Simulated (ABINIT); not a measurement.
Two runs on SnS2 (P6_3mc).

```cif
data_structure
_symmetry_space_group_name_H-M 'P 1'
_symmetry_Int_Tables_number 1
_cell_length_a 3.6758
_cell_length_b 3.6758
_cell_length_c 12.3389
_cell_angle_alpha 90.000
_cell_angle_beta 90.000
_cell_angle_gamma 120.000
_cell_volume 144.39
loop_
_atom_site_label
_atom_site_type_symbol
_atom_site_fract_x
_atom_site_fract_y
_atom_site_fract_z
_atom_site_occupancy
Sn1 Sn 0.33333 0.66667 0.62500 1
Sn2 Sn 0.66667 0.33333 0.12500 1
S3 S 0.66667 0.33333 0.74340 1
S4 S 0.33333 0.66667 0.24340 1
S5 S 0.00000 0.00000 0.00659 1
S6 S 0.00000 0.00000 0.50659 1
```

The cell and positions are those that the Materials Project relaxed with its own functionals (PBE, PBE+U or r2SCAN), kept fixed. This is not the form that SnS2 usually takes at ambient conditions.

The first (ABINIT, G0W0 on PBEsol, norm-conserving files, 3×3×1 mesh, 167 bands, screening to 130.6 eV, Godby-Needs plasmon pole) moved the gap on the mesh from 1.90 eV to 3.00 eV.

Question: What gap does the second give (ABINIT, evGW on PBEsol, norm-conserving files, 3×3×1 mesh, 167 bands, screening to 130.6 eV, Godby-Needs plasmon pole, carried to self-consistency)?

3.33 eV, that is +0.33 eV from the first. Updating W too weakens the screening and widens the gap further.

A denser mesh or path gives a starting gap of 1.32 eV: the GW mesh misses a band edge, so its gaps are not the fundamental one.

The 3×3×1 mesh is coarse for this cell, which bears on the long-range parts of exchange and screening.

Measured cost of this study's runs, whether or not they are used above (ABINIT, PBEsol, SnS2, 6 atoms, cutoff 38 Ha), on shared hosts:

| run | k-mesh | bands | screening cutoff | frequencies | hardware | runs | wall time |
| --- | --- | --- | --- | --- | --- | --- | --- |
| SCF | 6×6×2 | – | – | – | 8 MPI ranks of Arm Neoverse N1 | 1 | 90 s |
| states at fixed density | 3×3×1 | 183 | – | – | 3 MPI ranks × 2 threads of Arm Neoverse N1 | 1 | 1.7 min |
| screening | 3×3×1 | 167 | 4.8 Ha | plasmon pole | 8 MPI ranks of Arm Neoverse N1 | 1 | 59 s |
| G0W0 self-energy | 3×3×1 | 167 | 4.8 Ha | plasmon pole | 8 MPI ranks of Arm Neoverse N1 | 1 | 26 s |
| screening, one cycle | 3×3×1 | 167 | 4.8 Ha | plasmon pole | 8 MPI ranks of Arm Neoverse N1 | 4 | 26 to 43 s each |
| evGW self-energy, one cycle | 3×3×1 | 167 | 4.8 Ha | plasmon pole | 8 MPI ranks of Arm Neoverse N1 | 2 | 2.2 min each |

Each time is that of one step. Some steps read the files of earlier runs, which need not all be listed here.

[Paths, hosts, dates, memory and timing lines, banners, echoed tables and standing remarks are left out of the program output.]

[Logs are printed without paths, hosts, clocks, repeated set-up lines and the standing remarks that a program may print on its own settings, such as how far it seeks lower states.]

[Runs of the session that timed out or met a known fault of the program may be left out.]

[Hosts, paths, dates, database ids (printed as entryN), source tags and the programs' standing remarks are cut or masked in the printed files.]

[G0W0 gaps are taken among the corrected bands and points alone; a level outside them can change the order at an edge.]

[Where the unnamed code stands beside ABINIT at settings called matched, ABINIT's density can come from a denser mesh and the files from another edition; pairs whose starting gaps differed by over 0.03 eV were left out, so agreement reads better than it is.]
